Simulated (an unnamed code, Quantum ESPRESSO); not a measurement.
# KBr (Pm-3m): faulty phonon inputs, part 2 of 2

What do faulty inputs do to a phonon run on KBr (Pm-3m)?

Quantum ESPRESSO 7.5; DFT LDA, scalar-relativistic, plane waves, JTH PAW pseudopotentials.

So far. Step 2 (Ground state): The cell stands at 0.01 GPa, close enough for phonons.

## Step 3: Phonons on a q mesh (continued)

Frequencies (cm⁻¹) at each irreducible wavevector; negative means imaginary. Frequencies by wavevector:

```tsv
q (fractions)	star	mode 1	mode 2	mode 3	mode 4	mode 5	mode 6
0 0 0	1	1.8	1.8	1.8	106.3	106.3	106.3
0 0 -0.5	3	57.79	57.79	81.52	81.52	110.6	157
0 -0.5 -0.5	3	49.34	76.26	85.54	85.54	130.3	130.3
-0.5 -0.5 -0.5	1	96.48	96.48	96.48	117.7	117.7	117.7
```

Optical modes; normalised displacements of the dynamical-matrix file. Modes at Γ, with each element's share of the kinetic energy:

```tsv
mode	frequency (cm⁻¹)	symmetry	K %	Br %
1	106.3	T1u	67	33
2	106.3	T1u	67	33
3	106.3	T1u	67	33
```

Displacements in mode 2 (106.3 cm⁻¹), the largest set to 1:
```
K1   0.00 -0.44 -1.00
Br2  0.00  0.22  0.49
```

Born charge (rows field, columns displacement), before the sum rule (e), principal values of the symmetric part by kind of site:

```tsv
atom	atoms with these values	low	middle	high	mean
K1	1	1.20	1.20	1.20	1.20
Br2	1	-1.20	-1.20	-1.20	-1.20
```

In full for K1:

```
1.20 0.00 0.00
0.00 1.20 0.00
0.00 0.00 1.20
```

High-frequency dielectric tensor:

```
3.15 0.00 0.00
0.00 3.15 0.00
0.00 0.00 3.15
```

The acoustic modes at Γ come out as far as 1.8 cm⁻¹ from zero, where they should vanish, a small numerical error; the Born charges miss their sum rule by 0.0071 e, which is good.

## Step 4: Zone-centre response: too few response iterations

A fault is put into the input on purpose.

It starts from a fresh copy of the ground state of step 2.

ph.in

```
phonons
&INPUTPH
  prefix   = 'x'
  outdir   = './tmp'
  fildyn   = 'b.dyn'
  tr2_ph   = 1.0d-18
  epsil    = .true.
  niter_ph = 3
/
0.000000000 0.000000000 0.000000000
```

On the command line:

```console
$ OMP_NUM_THREADS=1 mpirun -n 2 ph.x -nk 2 -in ph.in > ph.out
```

Output:

```text
[banners, grids, parts of the stress and lines that vanish by symmetry left out]
[banner, memory and clock lines left out]
Program PHONON v.7.5

[...]
Exchange-correlation= PW
                           (   1   4   0   0   0   0   0)
[...]
kinetic-energy cut-off    =      40.0000  Ry
     charge density cut-off    =     200.0000  Ry
     convergence threshold     =      1.0E-18
[...]
Exchange-correlation= PW
                           (   1   4   0   0   0   0   0)
[...]
q = (   0.0000000   0.0000000   0.0000000 )
     49 Sym.Ops. (with q -> -q+G )
     G cutoff =  265.7521  (  18037 G-vectors)     FFT grid: ( 36, 36, 36)
     G cutoff =  212.6017  (  13037 G-vectors)  smooth grid: ( 30, 30, 30)
     number of k points=    20
[...]
Mode symmetry, O_h (m-3m)  point group:
[...]
Dielectric constant
[...]
End of electric fields calculation
```

Hardware: 2 MPI ranks of Intel Xeon Platinum 8488C (Sapphire Rapids), shared host.

The run ended with an error.

The fault: too few response iterations.

The loop was cut before tr2_ph was met; niter_ph has to be raised, or the run recovered.

## Step 5: Self-consistent run for the response: a cutoff typed in eV

scf.in

```
&CONTROL
  calculation = 'scf'
  prefix      = 'x'
  outdir      = './tmp'
  pseudo_dir  = './pseudo'
  tprnfor     = .true.
  tstress     = .true.
/
&SYSTEM
  ibrav       = 0
  nat         = 2
  ntyp        = 2
  ecutwfc     = 544
  ecutrho     = 2720.0
  occupations = 'fixed'
  nbnd        = 10
/
&ELECTRONS
  conv_thr         = 1.0d-10
  mixing_beta      = 0.7
  electron_maxstep = 60
/
ATOMIC_SPECIES
 K      39.0983  K.upf
 Br     79.9040  Br.upf
CELL_PARAMETERS angstrom
     3.832695649    0.000000000    0.000000000
     0.000000000    3.832695649    0.000000000
     0.000000000    0.000000000    3.832695649
ATOMIC_POSITIONS crystal
 K      0.000000000   0.000000000   0.000000000
 Br     0.500000000   0.500000000   0.500000000
K_POINTS automatic
 6 6 6 0 0 0
```

On the command line:

```console
$ OMP_NUM_THREADS=1 mpirun -n 2 pw.x -nk 2 -in scf.in > scf.out
```

Output:

```text
[banners, grids, parts of the stress and lines that vanish by symmetry left out]
[banner, memory and clock lines left out]
Program PWSCF v.7.5

[...]
kinetic-energy cutoff     =     544.0000  Ry
     charge density cutoff     =    2720.0000  Ry
     scf convergence threshold =      1.0E-10
[...]
Exchange-correlation= SLA PW NOGX NOGC
                           (   1   4   0   0   0   0   0)
[...]
48 Sym. Ops., with inversion, found
[...]
number of k points=    20
[...]
iteration #  4     ecut=   544.00 Ry     beta= 0.70
     Davidson diagonalization with overlap
     ethr =  8.36E-07,  avg # of iterations =  5.8

[key lines of the parts left out:]
total energy              =    -307.81724435 Ry
```

The run was cut off at its time limit.

The fault: a cutoff typed in eV.

pw.x reads Rydberg, so the basis is 13.6 times higher in energy and about 50 times larger than meant.

## Step 6: What came out

- Too few response iterations (ph.x): stopped with an error
- A cutoff typed in eV (pw.x): cut off at the time limit

With too few response iterations the run ends without a converged result. With a cutoff typed in eV the run met its time limit without a result.

[Host names and launcher messages were left out of these logs when they were recorded.]

[Logs are printed without paths, hosts, clocks, repeated set-up lines and the standing remarks that a program may print on its own settings, such as how far it seeks lower states.]

[Hosts, paths, dates, database ids (printed as entryN), source tags and the programs' standing remarks are cut or masked in the printed files.]
